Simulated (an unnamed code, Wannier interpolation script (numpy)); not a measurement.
# Strain and the Hall conductivities of Tl

How sensitive is the Hall response of Tl to the lattice?

Method: PBEsol, plane waves, spinors with spin–orbit coupling; Wannier interpolation on the unnamed code's states.

**1. The starting structure**

Symmetry: Im-3m, No. 229, cubic system. The conventional cell has a = 3.912 Å, b = 3.912 Å, c = 3.912 Å, α = 90.00°, β = 90.00°, γ = 90.00°. Nearest to Tl lie 8 Tl at 3.39 Å.

The cell is taken from the Materials Project. This is not the structure that the element takes at ambient conditions.

**2. The state with spin–orbit coupling, the unnamed code**

A spin Hall current needs spin–orbit coupling here, so the states are spinors from the start. The run fixes the density and the energy scale for the windows of the Wannier step. A path through the zone is solved too, as a test for the model.

input.yaml

```yaml
crystal:
  lattice:
    - [-1.9559951735, 1.9559951735, 1.9559951735]
    - [1.9559951735, -1.9559951735, 1.9559951735]
    - [1.9559951735, 1.9559951735, -1.9559951735]
  atoms:
    - { symbol: Tl, position: [0.0, 0.0, 0.0] }
kpoints:
  mp_grid: { grid: [8, 8, 8] }
  band_path:
    path:
      - [0.0, 0.0, 0.0]
      - [0.5, -0.5, 0.5]
      - [0.0, 0.0, 0.5]
      - [0.0, 0.0, 0.0]
      - [0.25, 0.25, 0.25]
      - [0.5, -0.5, 0.5]
    npoints: 15
scf:
  occupations: { method: fermi_dirac, width: 0.05 }
  n_extra_bands: 7
  max_iter: 120
hamiltonian:
  xc: pbesol
magnetization:
  noncollinear: true
  spin_orbit: true
output:
  write_bands: true
  eigenvalues: true
checkpoint:
  write: ck
```

Run with:

```
$ dft run input.yaml --threads 2 --pin off --max-ram 5120MiB --backend cpu --events-out ev --progress --plain --runs-dir out
```

Numbers of over 12 decimals in the logs are rounded to 6 here.

Output:

```text
scf.n_extra_bands = 7 over 13 filled bands (N_el = 13.0): the run solves 20 bands
Engine: dft, aarch64-unknown-linux-gnu
Pseudopotentials: kind: paw_fr
Pseudopotential: Tl, paw_fr, valence charge 13, recommended cutoff 420 eV (normal), Tl.paw#standard-fr
Functional definition: PBEsol
  exchange = pbesol_x
  correlation = pbesol_c
[...]
k-point 0: bands = [... 9 lower, -0.7990, -0.1427, -0.1427, 17.5140, 17.5140, 20.9030, 20.9030, 20.9030, ... 3 higher]
  k-point 1: bands = [... 9 lower, -0.7725, 0.2018, 0.2018, 16.1463, 16.1463, 18.6199, 18.6199, 19.8507, ... 3 higher]
  k-point 2: bands = [... 9 lower, -0.6935, 1.2632, 1.2632, 12.6636, 12.6636, 16.5950, 16.5950, 18.2289, ... 3 higher]
  k-point 28: bands = [... 9 lower, -0.4226, 7.8063, 7.8063, 9.7854, 9.7854, 11.4897, 11.4897, 11.4897, ... 3 higher]
[key lines of the parts left out:]
SCF converged after 6 iterations
Magnetization: |M| = 0.0000 μB,  M = (+0.0000, +0.0000, +0.0000) μB
Free energy (F): -11330.636475 eV
Fermi energy:    9.403172 eV
```

The job ended after 3.1 s (2 threads of Arm Neoverse V2, shared host; peak memory 0.33 GiB; 5.8 s of CPU time).

Read from the output:

```
Fermi energy : 9.403 eV
```

The run, held to time reversal, converged; its Fermi energy lies at 9.40 eV on this program's zero.

**3. Overlaps and projections**

Hall sums need up to millions of k-points, far too many to solve directly. Wannier functions carry the Hamiltonian from a coarse mesh to any point. States in the frozen window are kept exactly on the mesh, and the wide outer window gives the s and p orbitals states to project on.

Trial orbitals: Tl 6s, Tl 6p and Tl 5d (18 spinor functions). The windows are counted from the Fermi energy of the run before: outer to 16.5 eV above it, frozen to 0.9 eV.

input.yaml, the sections that differ from step 2:

```yaml
kpoints:
  mp_grid: { grid: [8, 8, 8] }
checkpoint:
  read: ck
output:
  wannier:
    kmesh: [5, 5, 5]
    projections:
      - { species: Tl, l: s, shell: 6 }
      - { species: Tl, l: p, shell: 6 }
      - { species: Tl, l: d, shell: 5 }
    seedname: w
    disentanglement:
      window: [-4.09, 25.9]
      frozen_window: [-4.09, 10.3]
      conv_tol: 1.0e-07
      mix: 0.5
    minimise: true
    conv_tol: 1.0e-05
    max_iter: 1500
    write_tb: true
# crystal, scf, hamiltonian, magnetization: as in step 2
```

Output:

```text
[...]
Crystal: 1 atoms, lattice volume = 29.934 Å³
Basis set: ecut = 420 eV, 603 PW (Γ)
Bands: 20, of which v1, the nominal top of the filled ones, is band 13 counted from 1 (12 counted from 0)
Symmetry: 48 space group operations + 48 with time reversal
[...]
k-points: 29 of 512
Projection manifold: j_resolved (fully-relativistic pseudo-atomic orbitals)
[...]
WARN: <dir> 738 periodic images of 738 elements of H(R) lie 4.88e-4 to 1.95e-3 Å beyond their element's nearest image, near the 9.77e-4 Å window within which an element is shared among its images; whether they share it moves the interpolated H(k) by 2.1e-2 eV (Frobenius norm, root mean square over the Brillouin zone); at the model's own mesh points H(k) does not change
[key lines of the parts left out:]
SCF converged after 3 iterations
Magnetization: |M| = 0.0000 μB,  M = (+0.0000, +0.0000, +0.0000) μB
Free energy (F): -11330.636475 eV
Fermi energy:    9.403140 eV
```

It took 6.5 s on 2 threads; peak memory 0.38 GiB; 11 s of CPU time.

Numbers from this step:

```yaml
gauge_invariant_spread: 16.57 Å²
total_spread: 20.51 Å²
line_searches_of_the_spread: 42
subspace_iterations: 32
mean_miss_of_frozen_states_between_mesh_points: 0.008758 eV
```

**4. Berry-phase sums**

Now the model is summed over the zone. Several meshes show the convergence; the finer ones use the symmetry of the state to skip equivalent points.

A script picks the subspace from the projections, lowers the spread by a short descent, and takes spin and orbital operators from the orthonormalised projections. Pairs of states closer than 0.02 eV are damped in the spin and orbital sums (the key broadening serves the optics alone). Meshes are rounded to multiples of the Wannier mesh, and the results are averaged over the point group, which imposes its zeros and equalities. The tops of the windows are set anew from the energies on the Wannier mesh. 

berry.in

```
seed = w
model = projections
fermi_energy = 9.40317
temperature = 300
threads = 2
electrons = 13
meshes = 35 35 35  75 75 75  115 115 115
reduce_mesh = true
outer_window = -4.09 25.70
frozen_window = -4.09 11.98
subspace_iterations = 15
spread_steps = 150
start = atomic
broadening = 0.1
bands_file = bands.tsv
path = 0 0 0  0.5 -0.5 0.5  -0 0 0.5  0 0 0  0.25 0.25 0.25  0.5 -0.5 0.5
check_window = 1.5
```

Run with:

```
$ python berry.py berry.in
```

Output:

```text
Wannier interpolation of Berry-phase quantities

 bands 36, functions 18, k-points 125 (5 5 5), neighbours 12
 states in the outer window: 18 to 34; frozen: 12 to 16
 subspace: Omega_I = 16.8656 A^2 after 15 iterations; least singular value of the projections 3.46e-01; spread descent 12 steps; share on the trial orbitals 0.9966
 total spread 25.4033 A^2
   n      centre (A)                     spread (A^2)
   1    0.0000    0.0000    0.0000     1.7049
   2    0.0000    0.0000    0.0000     1.7049
   3    0.0000    0.0000    0.0000     2.6240
   4    0.0000    0.0000    0.0000     2.6240
   5    0.0000    0.0000    0.0000     2.6241
   6    0.0000    0.0000    0.0000     2.6241
[...]
sums are averaged over 96 operations of the point group (48 with time reversal)
 Fermi level of the model for 13 electrons at 300 K: 9.3893 eV (-14 meV from the typed one)

 bands on the path within 1.5 eV of the Fermi level: miss against the run's own, r.m.s. 229.6 meV, largest 569 meV (218 levels)
 model ready after 4 s

 anomalous Hall conductivity at the Fermi level (S/cm)
   mesh            T = 0: yz          zx          xy    |  T: yz          zx          xy       seconds   points summed
   35   35   35          0.0         0.0         0.0  |         0.0         0.0         0.0      10.7     42875
   75   75   75          0.0         0.0         0.0  |         0.0         0.0         0.0       3.8     15000
  115  115  115          0.0         0.0         0.0  |         0.0         0.0         0.0      11.3     45500
 mesh 35 35 35: spin Hall z:xy x:yz y:zx    -343.9    -343.9    -343.9; orbital    1108.6    1108.6    1108.6; Nernst   0.000   0.000   0.000
 mesh 75 75 75: spin Hall z:xy x:yz y:zx    -342.6    -342.6    -342.6; orbital    1108.5    1108.5    1108.5; Nernst   0.000   0.000   0.000
 mesh 115 115 115: spin Hall z:xy x:yz y:zx    -342.9    -342.9    -342.9; orbital    1108.5    1108.5    1108.5; Nernst   0.000   0.000   0.000
 largest part removed by the averaging on the shifted mesh 35 35 35 (noise of model and mesh): ahc 0, shc 2, ohc 2

 at the Fermi level, T = 300 K: states below 13.000, density of states 0.495 /eV a cell
[...]
plasma energies xx yy zz (eV):    8.181    8.181    8.181
[...]
spin Hall conductivity ((hbar/e) S/cm); rows current, columns field
   x         0.0        0.0        0.0
             0.0        0.0     -342.9
             0.0      342.9        0.0
   y         0.0        0.0      342.9
             0.0        0.0        0.0
          -342.9        0.0        0.0
   z         0.0     -342.9        0.0
           342.9        0.0        0.0
             0.0        0.0        0.0
 orbital (atom-centred) Hall conductivity ((hbar/e) S/cm); rows current, columns field
   x         0.0        0.0        0.0
             0.0        0.0     1108.5
             0.0    -1108.5        0.0
   y         0.0        0.0    -1108.5
             0.0        0.0        0.0
          1108.5        0.0        0.0
   z         0.0     1108.5        0.0
         -1108.5        0.0        0.0
             0.0        0.0        0.0
[...]
done after 30 s
```

Run time: 30 s. Hardware: 2 threads; peak memory 0.2 GiB; 57 s of CPU time.

The model misses the run's bands near the Fermi energy by more than 50 meV r.m.s. or 400 meV, so its sums are not taken as properties.

This step gave:

* least singular value of the projections: 0.3463
* miss along the path near the Fermi energy, r.m.s.: 0.2296 eV
* miss along the path near the Fermi energy, largest: 0.5691 eV

**5. SCF on spinors, the unnamed code**

The cell is changed (volume strain +0.060, counted from the unstrained cell), and the chain is run anew.

The cell differs from the one that the last finished run ended in (a 3.388 → 3.454 Å, b 3.388 → 3.454 Å, c 3.388 → 3.454 Å).

input.yaml, the sections that differ from step 3:

```yaml
crystal:
  lattice:
    - [-1.99435776, 1.99435776, 1.99435776]
    - [1.99435776, -1.99435776, 1.99435776]
    - [1.99435776, 1.99435776, -1.99435776]
  atoms:
    - { symbol: Tl, position: [0.0, 0.0, 0.0] }
kpoints:
  mp_grid: { grid: [7, 7, 7] }
  band_path:
    path:
      - [0.0, 0.0, 0.0]
      - [0.5, -0.5, 0.5]
      - [0.0, 0.0, 0.5]
      - [0.0, 0.0, 0.0]
      - [0.25, 0.25, 0.25]
      - [0.5, -0.5, 0.5]
    npoints: 15
output:
  write_bands: true
  eigenvalues: true
checkpoint:
  write: ck
# scf, hamiltonian, magnetization: as in step 3
```

Run with:

```
$ dft run input.yaml --threads 2 --pin off --max-ram 5120MiB --backend cpu --events-out ev --progress --plain --runs-dir out
```

Output:

```text
[...]
Crystal: 1 atoms, lattice volume = 31.730 Å³
Basis set: ecut = 420 eV, 627 PW (Γ)
Bands: 20, of which v1, the nominal top of the filled ones, is band 13 counted from 1 (12 counted from 0)
Symmetry: 48 space group operations + 48 with time reversal
[...]
k-points: 20 of 343
Projection manifold: j_resolved (fully-relativistic pseudo-atomic orbitals)
[...]
k-point 0: bands = [... 9 lower, -1.5417, -0.5493, -0.5493, 16.2447, 16.2447, 19.5080, 19.5080, 19.5080, ... 3 higher]
  k-point 1: bands = [... 9 lower, -1.5107, -0.1249, -0.1249, 14.5719, 14.5719, 17.0359, 17.0359, 18.3733, ... 3 higher]
  k-point 2: bands = [... 9 lower, -1.4215, 1.1706, 1.1706, 10.6869, 10.6869, 15.0563, 15.0563, 16.7721, ... 3 higher]
  k-point 19: bands = [... 9 lower, -1.2529, 5.9840, 5.9840, 9.3300, 9.3300, 10.7275, 10.7275, 10.9854, ... 3 higher]
[key lines of the parts left out:]
SCF converged after 6 iterations
Magnetization: |M| = 0.0000 μB,  M = (+0.0000, +0.0000, +0.0000) μB
Free energy (F): -11330.594322 eV
Fermi energy:    8.828926 eV
```

It took 3 s on 2 threads; peak memory 0.32 GiB.

Numbers from this step:

| Quantity | Value |
| --- | --- |
| Fermi energy | 8.829 eV |

The run, held to time reversal, converged; its Fermi energy lies at 8.83 eV on this program's zero.

**6. Wannier functions**

The Wannier step is made anew for this run.

Trial orbitals: Tl 6s and Tl 6p (8 spinor functions). The windows are counted from the Fermi energy of the run before: outer to 15.7 eV above it, frozen to 0.7 eV.

input.yaml, the sections that differ from step 5:

```yaml
kpoints:
  mp_grid: { grid: [7, 7, 7] }
checkpoint:
  read: ck
output:
  wannier:
    kmesh: [5, 5, 5]
    projections: [{ species: Tl, l: s, shell: 6 }, { species: Tl, l: p, shell: 6 }]
    seedname: w
    disentanglement:
      window: [-0.7, 24.51]
      frozen_window: [-0.7, 9.53]
      conv_tol: 1.0e-07
      mix: 1.0
    minimise: true
    conv_tol: 1.0e-05
    max_iter: 1500
    write_tb: true
# crystal, scf, hamiltonian, magnetization: as in step 5
```

Output:

```text
[...]
Crystal: 1 atoms, lattice volume = 31.730 Å³
Basis set: ecut = 420 eV, 627 PW (Γ)
Bands: 20, of which v1, the nominal top of the filled ones, is band 13 counted from 1 (12 counted from 0)
Symmetry: 48 space group operations + 48 with time reversal
[...]
k-points: 20 of 343
Projection manifold: j_resolved (fully-relativistic pseudo-atomic orbitals)
[...]
k-point 19: bands = [... 9 lower, -1.2529, 5.9840, 5.9840, 9.3300, 9.3300, 10.7275, 10.7275, 10.9853, ... 3 higher]
[...]
WARN: <dir> by an estimate from the overlaps, the levels of the selected subspace lie 0.031 eV from the frozen bands on average, midway between mesh points. Up to 0.02 eV counts as a good interpolation. More projections, another frozen window or a finer output.wannier.kmesh can bring them closer
[...]
[key lines of the parts left out:]
SCF converged after 3 iterations
Magnetization: |M| = 0.0000 μB,  M = (+0.0000, +0.0000, +0.0000) μB
Free energy (F): -11330.594322 eV
Fermi energy:    8.828922 eV
```

It took 6 s on 2 threads; peak memory 0.39 GiB.

Read from the output:

```
gauge-invariant spread                         : 13.41 Å²
total spread                                   : 16.81 Å²
line searches of the spread                    : 33
subspace iterations                            : 19
mean miss of frozen states between mesh points : 0.03126 eV
```

The run warns that some states missed the solver's threshold; the test on the path below shows whether that reached the model.

**7. Sums over the zone**

The script again builds its own model from the overlaps and sums it.

berry.in

```
seed = w
model = projections
fermi_energy = 8.82893
temperature = 300
threads = 2
electrons = 3
meshes = 35 35 35  75 75 75  110 110 110
reduce_mesh = true
outer_window = -0.7 24.29
frozen_window = -0.7 11.15
subspace_iterations = 15
spread_steps = 150
start = atomic
broadening = 0.1
bands_file = bands.tsv
path = 0 0 0  0.5 -0.5 0.5  0 -0 0.5  0 0 0  0.25 0.25 0.25  0.5 -0.5 0.5
check_window = 1.5
```

Run with:

```
$ python berry.py berry.in
```

Output:

```text
Wannier interpolation of Berry-phase quantities

 bands 36, functions 8, k-points 125 (5 5 5), neighbours 12
 states in the outer window: 8 to 24; frozen: 2 to 6
 subspace: Omega_I = 13.7385 A^2 after 15 iterations; least singular value of the projections 3.71e-01; spread descent 12 steps; share on the trial orbitals 0.9939
 total spread 20.1869 A^2
   n      centre (A)                     spread (A^2)
   1    0.0000    0.0000    0.0000     1.8843
   2    0.0000    0.0000    0.0000     1.8843
   3    0.0000    0.0000    0.0000     2.7362
   4    0.0000    0.0000    0.0000     2.7362
   5    0.0000    0.0000    0.0000     2.7365
   6    0.0000    0.0000    0.0000     2.7365
[...]
sums are averaged over 96 operations of the point group (48 with time reversal)
 Fermi level of the model for 3 electrons at 300 K: 8.6310 eV (-198 meV from the typed one)

 bands on the path within 1.5 eV of the Fermi level: miss against the run's own, r.m.s. 221.4 meV, largest 545 meV (220 levels)
 model ready after 1 s

 anomalous Hall conductivity at the Fermi level (S/cm)
   mesh            T = 0: yz          zx          xy    |  T: yz          zx          xy       seconds   points summed
   35   35   35          0.0         0.0         0.0  |         0.0         0.0         0.0       2.1     42875
   75   75   75          0.0         0.0         0.0  |         0.0         0.0         0.0       0.8     15000
  110  110  110          0.0         0.0         0.0  |         0.0         0.0         0.0       2.0     41000
 mesh 35 35 35: spin Hall z:xy x:yz y:zx    -361.3    -361.3    -361.3; orbital    1408.5    1408.5    1408.5; Nernst   0.000   0.000   0.000
 mesh 75 75 75: spin Hall z:xy x:yz y:zx    -361.5    -361.5    -361.5; orbital    1408.7    1408.7    1408.7; Nernst   0.000   0.000   0.000
 mesh 110 110 110: spin Hall z:xy x:yz y:zx    -361.4    -361.4    -361.4; orbital    1408.6    1408.6    1408.6; Nernst   0.000   0.000   0.000
 largest part removed by the averaging on the shifted mesh 35 35 35 (noise of model and mesh): ahc 0, shc 0, ohc 2

 at the Fermi level, T = 300 K: states below 3.000, density of states 0.529 /eV a cell
[...]
plasma energies xx yy zz (eV):    7.698    7.698    7.698
[...]
spin Hall conductivity ((hbar/e) S/cm); rows current, columns field
   x         0.0        0.0        0.0
             0.0        0.0     -361.4
             0.0      361.4        0.0
   y         0.0        0.0      361.4
             0.0        0.0        0.0
          -361.4        0.0        0.0
   z         0.0     -361.4        0.0
           361.4        0.0        0.0
             0.0        0.0        0.0
 orbital (atom-centred) Hall conductivity ((hbar/e) S/cm); rows current, columns field
   x         0.0        0.0        0.0
             0.0        0.0     1408.6
             0.0    -1408.6        0.0
   y         0.0        0.0    -1408.6
             0.0        0.0        0.0
          1408.6        0.0        0.0
   z         0.0     1408.6        0.0
         -1408.6        0.0        0.0
             0.0        0.0        0.0
[...]
done after 7 s
```

Wall time 6.9 s (2 threads); peak memory 0.2 GiB.

The model misses the run's bands near the Fermi energy by more than 50 meV r.m.s. or 400 meV, so its sums are not taken as properties.

Read from the output:

- least singular value of the projections: 0.3707
- miss along the path near the Fermi energy, r.m.s.: 0.2214 eV
- miss along the path near the Fermi energy, largest: 0.5451 eV

**8. SCF on spinors, the unnamed code**

The cell is changed (volume strain +0.030, counted from the unstrained cell), and the chain is run anew.

The cell differs from the one that the last finished run ended in (a 3.454 → 3.421 Å, b 3.454 → 3.421 Å, c 3.454 → 3.421 Å).

input.yaml, the sections that differ from step 6:

```yaml
crystal:
  lattice:
    - [-1.97536272, 1.97536272, 1.97536272]
    - [1.97536272, -1.97536272, 1.97536272]
    - [1.97536272, 1.97536272, -1.97536272]
  atoms:
    - { symbol: Tl, position: [0.0, 0.0, 0.0] }
kpoints:
  mp_grid: { grid: [8, 8, 8] }
  band_path:
    path:
      - [0.0, 0.0, 0.0]
      - [0.5, -0.5, 0.5]
      - [0.0, 0.0, 0.5]
      - [0.0, 0.0, 0.0]
      - [0.25, 0.25, 0.25]
      - [0.5, -0.5, 0.5]
    npoints: 15
output:
  write_bands: true
  eigenvalues: true
checkpoint:
  write: ck
# scf, hamiltonian, magnetization: as in step 6
```

Run with:

```
$ dft run input.yaml --threads 2 --pin off --max-ram 5120MiB --backend cpu --events-out ev --progress --plain --runs-dir out
```

Output:

```text
[...]
Crystal: 1 atoms, lattice volume = 30.832 Å³
Basis set: ecut = 420 eV, 603 PW (Γ)
Bands: 20, of which v1, the nominal top of the filled ones, is band 13 counted from 1 (12 counted from 0)
Symmetry: 48 space group operations + 48 with time reversal
[...]
k-points: 29 of 512
Projection manifold: j_resolved (fully-relativistic pseudo-atomic orbitals)
[...]
k-point 0: bands = [... 9 lower, -1.1767, -0.3501, -0.3501, 16.8622, 16.8622, 20.1867, 20.1867, 20.1867, ... 3 higher]
  k-point 1: bands = [... 9 lower, -1.1517, -0.0164, -0.0164, 15.5415, 15.5415, 17.9798, 17.9798, 19.2051, ... 3 higher]
  k-point 2: bands = [... 9 lower, -1.0774, 1.0096, 1.0096, 12.1616, 12.1616, 16.0166, 16.0166, 17.6632, ... 3 higher]
  k-point 28: bands = [... 9 lower, -0.8255, 7.2484, 7.2484, 9.4120, 9.4120, 11.0861, 11.0861, 11.0861, ... 3 higher]
[key lines of the parts left out:]
SCF converged after 7 iterations
Magnetization: |M| = 0.0000 μB,  M = (+0.0000, +0.0000, +0.0000) μB
Free energy (F): -11330.624972 eV
Fermi energy:    9.003364 eV
```

The job ended after 3.4 s (2 threads; peak memory 0.33 GiB; 6.4 s of CPU time).

Numbers from this step:

- Fermi energy: 9.003 eV

The run, held to time reversal, converged; its Fermi energy lies at 9.00 eV on this program's zero.

(Continued in part 2 of 2.)

[Logs and program files are shortened in this print: banners, set-up blocks, solver, clock and traceback lines can be left out without a mark of their own.]

[Logs are printed without paths, hosts, clocks, repeated set-up lines and the standing remarks that a program may print on its own settings, such as how far it seeks lower states.]

[Hosts, paths, dates, database ids (printed as entryN), source tags and the programs' standing remarks are cut or masked in the printed files.]

[Where a cell is said to come from a database of computed structures, the database is the Materials Project.]

[Lattice constants of own cells that a recipe calls measured were typed without a cited source.]
